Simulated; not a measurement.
Computed results, one entry a study.

ScAg (Pm-3m): from the cell to its phonons. It takes space group Pm-3m (No. 221, cubic). The conventional cell has a = 3.382 Å, b = 3.382 Å, c = 3.382 Å, α = 90.00°, β = 90.00°, γ = 90.00°. Sc has 8 Ag at 2.93 Å nearest. Ag has 8 Sc at 2.93 Å nearest. Farther neighbours are not listed. The calculation used DFT PBEsol, scalar-relativistic, plane waves, PAW; PAW set soft_1, with cutoff 420 eV, 12×12×12 k-mesh, 4×4×4 q-mesh, Methfessel-Paxton occupations, smearing width 0.2 eV, PAW set soft 1 in one of its runs. The space group after relaxation (within 0.01 Å) is Pm-3m. The volume per atom is 19.3 Å³, the electronic character is no gap on this mesh and the highest optical mode at the zone centre (no LO-TO term) is 168 cm⁻¹. The lowest optical zone-centre mode is 168 cm⁻¹, the lowest mode on the q mesh (acoustic modes at Γ apart) is 27.3 cm⁻¹ and the highest frequency on the path or at a solved wavevector is 227 cm⁻¹. The zero-point energy per atom is 23.5 meV and the heat capacity at 300 K is 24.0 J/(mol atoms K). The vibrational entropy at 300 K is 41.3 J/(mol atoms K), the Debye temperature (second moment) is 261 K and the imaginary modes on the 4×4×4 q mesh are none. It took 4 runs, 4.4 min in all on 4 threads of Arm Neoverse V2, shared host (the runs of this entry). The structure is a minimum as far as tested: no mode is imaginary at the 10 irreducible wavevectors of the 4×4×4 mesh, and the softest away from the acoustic zeros lies at 27 cm⁻¹. The optical modes at Γ form one degenerate level at 168 cm⁻¹. With no gap, or one that is small against the smearing, the frequencies hang on the k mesh and the smearing, most of all near Kohn anomalies. The PAW files were made for PBE and serve the other functionals too. These are harmonic frequencies at zero temperature: anharmonic shifts, linewidths and thermal expansion are left out.

[Hosts, paths, dates, database ids (printed as entryN), source tags and the programs' standing remarks are cut or masked in the printed files.]
